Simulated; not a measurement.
**Bands by layer and vacuum level of monolayer HoBrO**

Aim: the bands that angle-resolved photoemission would see on monolayer HoBrO, and the vacuum level. Spin–orbit coupling is left out of the bands unless a step names it.

Main program and level: unnamed code; DFT, LDA+U, plane-wave PAW, default files, scalar-relativistic.

In doubt: a part-filled 4f shell, where there is one, can sit in one of many states, so energies may not be the lowest and differences between runs may mislead; derivatives with an open 4f shell can jump between states, which bears on forces and vibrations.

## (1) Set-up

The structure is tetragonal, space group P4/nmm (No. 129). Conventional cell: a = 3.807 Å, b = 3.807 Å, c = 8.762 Å, α = 90.00°, β = 90.00°, γ = 90.00°. Nearest to Ho lie 4 O at 2.21 Å and 5 Br at 3.16 to 3.89 Å and 8 Ho at 3.50 to 3.81 Å. Br has 5 Ho at 3.16 to 3.89 Å nearest. Nearest to O lie 4 Ho at 2.21 Å. Farther neighbours and most contacts between anions are not listed.

## (2) The crystal that the slab is cut from

The crystal itself, as given and without relaxation, is the reference for what the surface changes.

input.yaml

```yaml
crystal:
  lattice:
    - [3.8066852, 0.0, 0.0]
    - [0.0, 3.8066852, 0.0]
    - [0.0, 0.0, 8.76174393]
  atoms:
    - { symbol: Ho, position: [0.0, 0.5, 0.87227081], spin: 4.0 }
    - { symbol: Ho, position: [0.5, 0.0, 0.12772919], spin: 4.0 }
    - { symbol: Br, position: [0.0, 0.5, 0.31645775] }
    - { symbol: Br, position: [0.5, 0.0, 0.68354225] }
    - { symbol: O, position: [0.0, 0.0, 0.0] }
    - { symbol: O, position: [0.5, 0.5, 0.0] }
magnetization:
  spin_polarized: true
kpoints:
  mp_grid: { grid: [8, 8, 4] }
scf:
  occupations: { method: fermi_dirac, width: 0.02 }
  n_extra_bands: 12
hamiltonian:
  xc: lda
  pseudopotentials: { kind: paw }
  hubbard: [{ species: Ho, l: f, u_eff: 6 }]
output:
  forces: true
  stress: true
  efg: { contact_densities: true }
  dos:
    projected: true
    de: 0.05
    e_range: [-30, 12]
    nscf_kmesh: { grid: [10, 10, 6] }
```

The run is started by

```bash
dft run input.yaml --threads 4 --pin off --max-ram 8192MiB --backend cpu --events-out ev --progress --plain --runs-dir out
```

Numbers of over 12 decimals in the logs are rounded to 6 here.

The program printed:

```text
Ho: projections on atomic orbitals take those of the free atom [Kr 4d10] 4f11 5s2 5p6 5d0 6s2, of charge +0.00 (hamiltonian.pseudopotentials.projection_atoms); the dataset's partial waves leave at most 4.5e-4 of an orbital's norm unspanned inside its sphere
Br: projections on atomic orbitals take those of the free atom [Ar 3d10] 4s2 4p5, of charge +0.00 (hamiltonian.pseudopotentials.projection_atoms); the dataset's partial waves leave at most 2.8e-6 of an orbital's norm unspanned inside its sphere
O: projections on atomic orbitals take those of the free atom [He] 2s2 2p4, of charge +0.00 (hamiltonian.pseudopotentials.projection_atoms); the dataset's partial waves leave at most 1.9e-8 of an orbital's norm unspanned inside its sphere
scf.n_extra_bands = 12 over 34 filled bands (N_el = 68.0): the run solves 46 bands
Ho: output.efg is read without spin–orbit coupling, which moves field gradients at and beside such atoms by some per cent and up to a factor of two; PAW files take it under magnetization.noncollinear and magnetization.spin_orbit
Engine: dft, aarch64-unknown-linux-gnu
Pseudopotentials: kind: paw
Pseudopotential: Ho, paw, valence charge 21, recommended cutoff 420 eV (normal), Ho.paw
Pseudopotential: Br, paw, valence charge 7, recommended cutoff 420 eV (normal), Br.paw
Pseudopotential: O, paw, valence charge 6, recommended cutoff 420 eV (normal), O.paw
Functional definition: SPW92
  exchange = slater_x
  correlation = pw_c
Crystal: 6 atoms, lattice volume = 126.965 Å³
Basis set: ecut = 420 eV, 2477 PW (Γ)
Bands: 48, of which v1, the nominal top of the filled ones, is band 34 counted from 1 (33 counted from 0)
Symmetry: 16 space group operations
Space group: P4/nmm (ITA 129), of the structure as read, at distance tolerance 5.0e-5 Å
Magnetic group: BNS 129.411 (UNI 1071), of the structure as read, at distance tolerance 5.0e-5 Å
k-points: 45 of 256
Non-local potential: Ho, projectors of the file, l = 0: 3, l = 1: 2, l = 2: 2, l = 3: 3
Non-local potential: Br, projectors of the file, l = 0: 2, l = 1: 2, l = 2: 2
Non-local potential: O, projectors of the file, l = 0: 2, l = 1: 2, l = 2: 1
PAW form: soft (Blöchl's): semilocal exchange-correlation on the pseudo side does not see the compensation charge
PAW frozen core: Ho, regenerated for the run's functional, and the local potential with it (the file was generated under x = pbe(κ = 0.804, μ = 0.219515), c = pbe(β = 0.066725))
PAW frozen core: Br, regenerated for the run's functional, and the local potential with it (the file was generated under x = pbe(κ = 0.804, μ = 0.219515), c = pbe(β = 0.066725))
PAW frozen core: O, regenerated for the run's functional, and the local potential with it (the file was generated under x = pbe(κ = 0.804, μ = 0.219515), c = pbe(β = 0.066725))
PAW one-centre angular grid: Ho, 590 points (default); XC on 64 Gauss nodes
PAW one-centre angular grid: Br, 110 points (default); XC on 64 Gauss nodes
PAW one-centre angular grid: O, 110 points (default); XC on 64 Gauss nodes
Initial density: superposition of atomic densities (chi_scale 0.1, normalization cell, long waves kept (reshape's long-wave potential 0.24 eV rms))
Initial wavefunctions: pseudopotential atomic-orbital guess
Functional: x = slater, c = lda
SCF iter   1: F=—  HF=-28710.982506 eV  |F-HF|=—  |Δ(HF+E_count)|=         —  Δρ=4.31e-2 (↑4.31e-2 ↓3.20e-2)  dr2=2.29e1  dr2_m=5.20e-1  M=7.807 μB ∫|m|=7.807 μB  β_m=0.30  ethr=3.10e-3  ⟨swp⟩=6.1  Hψ=16007  notcnv=0  defer=71
preconditioner: auto → Kerker (q_TF=auto, 2.459 Å⁻¹)  [metal: Δε(μ)=0.009 eV  Ē_g=14.703 eV  σ=0.020 eV  W_gap=0.11  n_scr=38 (ndim 8)  ℏωp=26.4 eV  f_vac=0.095  D(μ)=3.67/eV (n_scr^D=26)]
spin=Collinear: Kerker preconditioning applied to the charge; magnetization (m = ρ↑ − ρ↓) channel mixes plain (no charge-response kernel on spin).
SCF iter   2: F=—  HF=-28708.898303 eV  |F-HF|=—  |Δ(HF+E_count)|=    2.08e0  Δρ=3.10e-2 (↑2.88e-2 ↓3.10e-2)  dr2=1.04e1  dr2_m=5.63e-1  M=7.997 μB ∫|m|=7.997 μB  β_m=0.56  ethr=3.10e-3  ⟨swp⟩=3.4  Hψ=8064  notcnv=0  defer=2
preconditioner: auto → Resta (q_TF=auto, 2.459 Å⁻¹)  ε∞=4.3  [insulator: Δε(μ)=2.857 eV  Ē_g=14.476 eV  σ=0.020 eV  W_gap=0.59  n_scr=38 (ndim 8)  ℏωp=26.4 eV  f_vac=0.083  D(μ)=1.20/eV (n_scr^D=2)  ε∞_Penn≈4.3]
spin=Collinear: Resta preconditioning applied to the charge; magnetization (m = ρ↑ − ρ↓) channel mixes plain (no charge-response kernel on spin).
SCF iter   3: F=—  HF=-28708.625592 eV  |F-HF|=—  |Δ(HF+E_count)|=   2.73e-1  Δρ=1.64e-2 (↑1.64e-2 ↓8.18e-3)  dr2=1.76e0  dr2_m=7.86e-2  M=8.000 μB ∫|m|=8.014 μB  β_m=0.56  ethr=3.10e-3  ⟨swp⟩=3.8  Hψ=9743  notcnv=0  defer=2
SCF iter   4: F=—  HF=-28707.826477 eV  |F-HF|=—  |Δ(HF+E_count)|=   7.99e-1  Δρ=5.21e-3 (↑5.21e-3 ↓4.28e-3)  dr2=5.73e-1  dr2_m=7.38e-3  M=8.000 μB ∫|m|=8.095 μB  β_m=0.58  ethr=2.59e-3  ⟨swp⟩=3.1  Hψ=9921  notcnv=0
SCF iter   5: F=—  HF=-28707.694909 eV  |F-HF|=—  |Δ(HF+E_count)|=   1.32e-1  Δρ=4.39e-3 (↑4.39e-3 ↓4.14e-3)  dr2=1.35e-1  dr2_m=1.12e-2  M=8.000 μB ∫|m|=8.103 μB  β_m=0.79  ethr=8.42e-4  ⟨swp⟩=3.4  Hψ=6667  notcnv=0
SCF iter   6: F=—  HF=-28707.712157 eV  |F-HF|=—  |Δ(HF+E_count)|=   1.72e-2  Δρ=3.40e-3 (↑3.40e-3 ↓3.40e-3)  dr2=5.91e-2  dr2_m=9.33e-5  M=8.000 μB ∫|m|=8.083 μB  β_m=0.67  ethr=1.98e-4  ⟨swp⟩=3.6  Hψ=9382  notcnv=0
SCF iter   7: F=—  HF=-28707.704374 eV  |F-HF|=—  |Δ(HF+E_count)|=   7.78e-3  Δρ=9.69e-4 (↑6.52e-4 ↓9.69e-4)  dr2=3.58e-3  dr2_m=6.82e-5  M=8.000 μB ∫|m|=8.075 μB  β_m=0.78  ethr=8.68e-5  ⟨swp⟩=3.3  Hψ=8777  notcnv=0
SCF iter   8: F=—  HF=-28707.709943 eV  |F-HF|=—  |Δ(HF+E_count)|=   5.57e-3  Δρ=8.04e-4 (↑2.17e-4 ↓8.04e-4)  dr2=1.04e-3  dr2_m=2.07e-4  M=8.000 μB ∫|m|=8.051 μB  β_m=0.89  ethr=5.27e-6  ⟨swp⟩=3.2  Hψ=9059  notcnv=0
SCF iter   9: F=—  HF=-28707.710307 eV  |F-HF|=—  |Δ(HF+E_count)|=   3.65e-4  Δρ=2.00e-4 (↑1.24e-4 ↓2.00e-4)  dr2=2.86e-4  dr2_m=1.36e-5  M=8.000 μB ∫|m|=8.044 μB  β_m=0.95  ethr=1.53e-6  ⟨swp⟩=2.0  Hψ=7305  notcnv=0
SCF iter  10: F=—  HF=-28707.710199 eV  |F-HF|=—  |Δ(HF+E_count)|=   1.08e-4  Δρ=7.56e-5 (↑2.66e-5 ↓7.56e-5)  dr2=1.12e-5  dr2_m=2.16e-6  M=8.000 μB ∫|m|=8.044 μB  β_m=0.97  ethr=4.21e-7  ⟨swp⟩=2.9  Hψ=8419  notcnv=0
Bands: 46, of which v1, the nominal top of the filled ones, is band 34 counted from 1 (33 counted from 0)
Symmetry: 8 space group operations
k-points: 63 of 256
Initial density: handed on by an earlier stage of this run
SCF iter   1: F=—  HF=-28707.752761 eV  |F-HF|=—  |Δ(HF+E_count)|=         —  Δρ=1.74e-2 (↑1.76e-4 ↓1.74e-2)  dr2=4.10e-2  dr2_m=8.84e-2  M=8.000 μB ∫|m|=8.062 μB  ethr=1.47e-6  ⟨swp⟩=9.4  Hψ=37857  notcnv=0  defer=330
iteration 1: the SCF starts in the orbital order of the open f shells that the search before it chose, by its bands or by converging an SCF in each of two, with that order's moments; the next order that was found lies 0.4 meV higher
preconditioner: auto → Resta (q_TF=auto, 2.459 Å⁻¹)  ε∞=4.6  [insulator: Δε(μ)=4.136 eV  Ē_g=13.904 eV  σ=0.020 eV  W_gap=1.00  n_scr=38 (ndim 8)  ℏωp=26.4 eV  f_vac=0.122  D(μ)=0.00/eV (n_scr^D=0)  ε∞_Penn≈4.6]
spin=Collinear: Resta preconditioning applied to the charge; magnetization (m = ρ↑ − ρ↓) channel mixes plain (no charge-response kernel on spin).
SCF iter   2: F=—  HF=-28707.760820 eV  |F-HF|=—  |Δ(HF+E_count)|=   8.06e-3  Δρ=7.38e-4 (↑7.38e-4 ↓6.45e-4)  dr2=2.64e-3  dr2_m=7.75e-5  M=8.000 μB ∫|m|=8.069 μB  β_m=0.30  ethr=1.47e-6  ⟨swp⟩=4.6  Hψ=19512  notcnv=0
SCF iter   3: F=—  HF=-28707.760201 eV  |F-HF|=—  |Δ(HF+E_count)|=   6.19e-4  Δρ=3.71e-4 (↑3.71e-4 ↓2.66e-4)  dr2=7.25e-4  dr2_m=4.18e-5  M=8.000 μB ∫|m|=8.068 μB  β_m=0.41  ethr=1.47e-6  ⟨swp⟩=2.1  Hψ=10392  notcnv=0
SCF iter   4: F=—  HF=-28707.760056 eV  |F-HF|=—  |Δ(HF+E_count)|=   1.45e-4  Δρ=1.41e-4 (↑1.41e-4 ↓1.08e-4)  dr2=9.45e-5  dr2_m=1.08e-5  M=8.000 μB ∫|m|=8.069 μB  β_m=0.49  ethr=1.07e-6  ⟨swp⟩=2.7  Hψ=10694  notcnv=0
SCF iter   5: F=—  HF=-28707.760040 eV  |F-HF|=—  |Δ(HF+E_count)|=   1.53e-5  Δρ=5.49e-5 (↑4.63e-5 ↓5.49e-5)  dr2=8.08e-6  dr2_m=1.02e-6  M=8.000 μB ∫|m|=8.070 μB  β_m=0.72  ethr=1.39e-7  ⟨swp⟩=2.1  Hψ=9576  notcnv=0
SCF iter   6: F=—  HF=-28707.760041 eV  |F-HF|=—  |Δ(HF+E_count)|=   3.88e-7  Δρ=1.60e-5 (↑1.60e-5 ↓1.35e-5)  dr2=1.19e-6  dr2_m=5.43e-8  M=8.000 μB ∫|m|=8.070 μB  β_m=0.80  ethr=1.19e-8  ⟨swp⟩=2.0  Hψ=10074  notcnv=0
SCF iter   7: F=—  HF=-28707.760041 eV  |F-HF|=—  |Δ(HF+E_count)|=   3.83e-7  Δρ=1.46e-5 (↑1.34e-5 ↓1.46e-5)  dr2=5.67e-7  dr2_m=1.98e-8  M=8.000 μB ∫|m|=8.070 μB  β_m=0.85  ethr=1.75e-9  ⟨swp⟩=2.6  Hψ=10892  notcnv=0
SCF iter   8: F=—  HF=-28707.760041 eV  |F-HF|=—  |Δ(HF+E_count)|=   3.83e-7  Δρ=5.73e-6 (↑3.21e-6 ↓5.73e-6)  dr2=3.50e-8  dr2_m=1.00e-8  M=8.000 μB ∫|m|=8.070 μB  β_m=0.92  ethr=1.47e-10  ⟨swp⟩=5.2  Hψ=29419  notcnv=0
SCF iter   9: F=-28707.760042 eV  HF=-28707.760042 eV  |F-HF|=1.81e-8  |Δ(HF+E_count)|=   3.54e-7  Δρ=3.39e-6 (↑1.95e-6 ↓3.39e-6)  dr2=1.66e-8  dr2_m=2.82e-9  M=8.000 μB ∫|m|=8.070 μB  ethr=5.15e-11  ⟨swp⟩=5.3  Hψ=22157  notcnv=0
SCF 1 converged in 9 iterations: F = -28707.760042 eV  dr2 = 1.66e-8
  greatest PAW one-centre occupation: 0.995 electrons in one spin orbital (limit 2), on the Ho atom at site 1 (counted from 0), in its partial waves of l = 0
NSCF: frozen V_eff on 124 k-points
SCF converged after 19 iterations (10 of them in the search for the orbital order of the open f shells)
Magnetization: 8.0000 μB (38.0000 up, 30.0000 down)
Absolute magnetization: 8.0565 μB (∫|ρ↑−ρ↓|, with the PAW one-centre terms)
Spin contamination: 0.0065 ħ² per cell (⟨S²⟩ above its minimum at these occupations)
Per-site moments (μB) at R_I (Å): [(3.924179, 0.910791), (3.924179, 0.910791), (-0.00567613, 1.303121), (-0.00567613, 1.303121), (-0.00322466, 0.910791), (-0.00322466, 0.910791)]
Free energy (F): -28707.760042 eV
Harris-Foulkes:  -28707.760042 eV  (|F-HF|=1.81e-8)
Internal energy: -28707.760042 eV  (E = F + TS)
E sigma→0 (E₀):  -28707.760042 eV
Fermi energy:    8.222983 eV
--- Per-component energies (eV) ---
  E_band       = -248.080865
  E_kinetic    = 1377.436262
  E_local      = -14450.338319  (includes V_loc(G=0)·N_el)
  E_nonlocal   = 1466.777858
  E_hartree    = 6380.903313
  E_xc         = -1064.582532
  E_vxc        = -856.326508  (∫ρ·V_xc dr)
  E_hubbard    = 0.510341  (on-site DFT+U / exact-exchange correction)
  E_vhub       = -59.131454  (the Hubbard potential's part of the band-sum identity)
  E_paw        = -18158.292975  (= ΣΔE_a)
  E_vpaw       = -488.299338  (= ΣTr[D̂ρ^β])
  E_aug_tail   = 0.005064  (compensation charges beyond the density's cutoff)
  E_ewald      = -4264.234241
  E_core_change = 4.055187  (= ΣΔE_core)
  E_smearing   = -0.000000  (= −TS)
  E_closure    = -0.000000  (closes the sum)
  Σ components = -28707.760042   (vs F -28707.760042, Δ=0.00e0)
--- Forces (eV/Å), atoms counted from 1 ---
  atom   1  Ho     0.00000000     0.00000000    -0.02596054
  atom   2  Ho     0.00000000     0.00000000     0.02596054
  atom   3  Br     0.00000000     0.00000000    -0.20960700
  atom   4  Br     0.00000000     0.00000000     0.20960700
  atom   5  O     -0.00000000     0.00000000    -0.00000000
  atom   6  O     -0.00000000     0.00000000     0.00000000
  max |Σ_I F_I| component: 2.71e-20 eV/Å
--- Stress (GPa, compression-positive) ---
       -3.862874      -0.196717       0.000000
       -0.196717      -3.862874       0.000000
        0.000000       0.000000      -2.541117
  P = ⅓ Tr σ = -3.4223 GPa (-34.223 kbar)
--- PAW observables at the nuclei: V_zz in 10²¹ V/m², potentials from the cell's mean, atoms counted from 1 ---
  atom   1  Ho V_zz =   +16.027275   η = 0.0360   by run symmetry: allowed
            electrostatic potential = -12644.742256 V   contact ρ = 5056126.024240 e/Å³   contact ρ_s (e/Å³): all electrons +1.131890, valence +50.759528
  atom   2  Ho V_zz =   +16.027275   η = 0.0360   by run symmetry: allowed
            electrostatic potential = -12644.742256 V   contact ρ = 5056126.024240 e/Å³   contact ρ_s (e/Å³): all electrons +1.131890, valence +50.759528
  atom   3  Br V_zz =    -7.677493   η = 0.0379   by run symmetry: allowed
            electrostatic potential = -4910.883718 V   contact ρ = 291864.030049 e/Å³   contact ρ_s (e/Å³): all electrons -0.021285, valence -0.016915
  atom   4  Br V_zz =    -7.677493   η = 0.0379   by run symmetry: allowed
            electrostatic potential = -4910.883718 V   contact ρ = 291864.030049 e/Å³   contact ρ_s (e/Å³): all electrons -0.021285, valence -0.016915
  atom   5  O  V_zz =    +0.479410   η = 0.0644   by run symmetry: allowed
            electrostatic potential = -624.566038 V   contact ρ = 2124.257625 e/Å³   contact ρ_s (e/Å³): all electrons -0.114226, valence -0.121417
  atom   6  O  V_zz =    +0.479410   η = 0.0644   by run symmetry: allowed
            electrostatic potential = -624.566038 V   contact ρ = 2124.257625 e/Å³   contact ρ_s (e/Å³): all electrons -0.114226, valence -0.121417
--- Band table (eV; the first three rows and the last of 126) ---
  k-point 0 ↑: bands = [... 30 lower, 4.8774, 5.5979, 5.6135, 6.1691, 6.1718, 6.7114, 6.7134, 6.7715, ... 8 higher]
  k-point 1 ↑: bands = [... 30 lower, 5.1573, 5.5696, 5.5850, 6.2451, 6.2478, 6.4775, 6.6609, 6.6628, ... 8 higher]
  k-point 2 ↑: bands = [... 30 lower, 5.5450, 5.5604, 5.6918, 5.9283, 6.3408, 6.3436, 6.5871, 6.5891, ... 8 higher]
  k-point 62 ↓: bands = [... 30 lower, 9.8691, 9.8949, 9.9112, 9.9225, 9.9422, 9.9630, 10.0006, 10.0007, ... 8 higher]
Occupation matrices written to <dir>
```

Elapsed: 57 s, on 4 threads of Arm Neoverse V2, shared host; peak memory 1.2 GiB.

In the SCF lines HF is the Harris–Foulkes energy and dr2 the Hartree energy of the density residual, in eV; the loop may stop once dr2 is under the threshold and the program's other checks hold. Hψ counts applications of the Hamiltonian.

This step gave:

- free energy: -28707.7600 eV
- Fermi energy: 8.223 eV
- magnetization: 8 μB
- absolute magnetization: 8.057 μB
- site moments: 3.924, 3.924, -0.005676, -0.005676, -0.003225, -0.003225 μB
- symmetry operations: 8
- pressure: -3.422 GPa
- gap on the k-mesh: 2.950 eV
- zero of energy: valence-band maximum
- share of occupied states in no projected shell: 0.0031 of the occupied states in the window

Simulated valence spectra by photon energy, shown to 13 eV, since a deeper line would dwarf them at some energies; the 100 % can be that line's tail at the edge; this run's widths, added to any smearing of the DOS itself: Gaussian 0.1 eV, Lorentzian 0.2 eV plus 0.08 an eV of depth. The intensity by binding energy, zero at the valence-band maximum; values in % of the maximum within 13 eV:

| binding energy (eV) | 21.2 eV | 40.8 eV | 600 eV | 1486.7 eV | 9251.7 eV |
| --- | --- | --- | --- | --- | --- |
| -1.0 | 2.20 | 2.92 | 0.910 | 1.20 | 2.87 |
| -0.5 | 4.25 | 5.02 | 1.26 | 1.80 | 4.74 |
| 0.0 | 18.3 | 17.6 | 2.82 | 5.16 | 17.5 |
| 0.5 | 90.7 | 82.3 | 10.4 | 22.0 | 83.2 |
| 1.0 | 63.9 | 76.1 | 8.45 | 15.4 | 51.9 |
| 1.5 | 57.4 | 70.3 | 8.72 | 15.0 | 47.4 |
| 2.0 | 48.2 | 60.5 | 9.84 | 15.2 | 41.8 |
| 2.5 | 46.4 | 76.4 | 16.6 | 20.6 | 36.0 |
| 3.0 | 44.4 | 93.0 | 38.5 | 41.5 | 38.9 |
| 3.5 | 32.0 | 86.5 | 68.0 | 69.6 | 43.6 |
| 4.0 | 17.3 | 42.4 | 24.2 | 25.2 | 19.5 |
| 4.5 | 5.57 | 15.8 | 14.2 | 14.6 | 10.2 |
| 5.0 | 3.28 | 14.8 | 23.0 | 23.2 | 12.9 |
| 5.5 | 4.50 | 35.8 | 73.0 | 73.1 | 34.2 |
| 6.0 | 4.25 | 37.0 | 77.1 | 77.2 | 35.9 |
| 6.5 | 4.57 | 43.2 | 91.9 | 91.9 | 42.3 |
| 7.0 | 1.80 | 14.7 | 29.5 | 29.6 | 15.6 |
| 7.5 | 0.935 | 6.40 | 11.5 | 11.7 | 8.08 |
| 8.0 | 0.627 | 3.86 | 6.13 | 6.34 | 6.09 |
| 8.5 | 0.470 | 2.78 | 3.86 | 4.10 | 5.55 |
| 9.0 | 0.374 | 2.24 | 2.70 | 2.97 | 5.65 |
| 9.5 | 0.308 | 1.95 | 2.03 | 2.35 | 6.19 |
| 10.0 | 0.260 | 1.81 | 1.62 | 2.01 | 7.21 |
| 10.5 | 0.223 | 1.78 | 1.37 | 1.86 | 8.95 |
| 11.0 | 0.194 | 1.86 | 1.24 | 1.91 | 12.0 |
| 11.5 | - | 2.09 | 1.24 | 2.23 | 17.7 |
| 12.0 | - | 2.63 | 1.44 | 3.14 | 30.4 |
| 12.5 | - | 3.88 | 2.12 | 5.52 | 61.2 |

The spectra weight each projected shell by its atomic cross section (Dirac–Hartree–Slater) and angular factor, for unpolarised light with the analyser at 54.7° from the beam. Broadening, on top of any smearing of the DOS itself: a Gaussian of 0.1 eV and a Lorentzian of 0.2 eV plus 0.08 times the binding energy (full widths), Fermi edge at 77 K. Curves are cut 10 eV under the photon energy, above any shell that the free atom's threshold puts out of reach, or at the lower edge of the window: 11.2 eV at 21.2 eV, 24.4 eV at 40.8 eV, 24.4 eV at 600 eV, 24.4 eV at 1486.7 eV and 24.4 eV at 9251.7 eV. Dipole terms alone, which is rough above 3 keV; no background, satellites or final-state effects.

How the area divides among the shells (%):

| shell | 21.2 eV | 40.8 eV | 600 eV | 1486.7 eV | 9251.7 eV |
| --- | --- | --- | --- | --- | --- |
| Ho 5p | 0.0 | 33.8 | 5.2 | 17.4 | 65.5 |
| Ho 5d | 9.3 | 4.3 | 0.6 | 1.7 | 1.7 |
| Ho 4f | 3.8 | 16.7 | 86.0 | 66.1 | 7.6 |
| Br 4s | 0.0 | 0.5 | 1.5 | 3.7 | 13.3 |
| Br 4p | 48.7 | 5.1 | 3.7 | 7.9 | 9.2 |
| O 2s | 0.0 | 3.0 | 2.0 | 2.5 | 2.0 |
| O 2p | 38.1 | 36.6 | 1.0 | 0.5 | 0.1 |

At this lattice the functional leaves a pressure of -3.4 GPa, which narrows the bands against the functional's own equilibrium.

[end of part 1 of 5]

[Logs are printed without paths, hosts, clocks, repeated set-up lines and the standing remarks that a program may print on its own settings, such as how far it seeks lower states.]

[Hosts, paths, dates, database ids (printed as entryN), source tags and the programs' standing remarks are cut or masked in the printed files.]

[Maps of the electrostatic potential energy from the program leave out the sawtooth potential of an applied field or a dipole correction, so their vacuum need not be flat; work functions include it.]
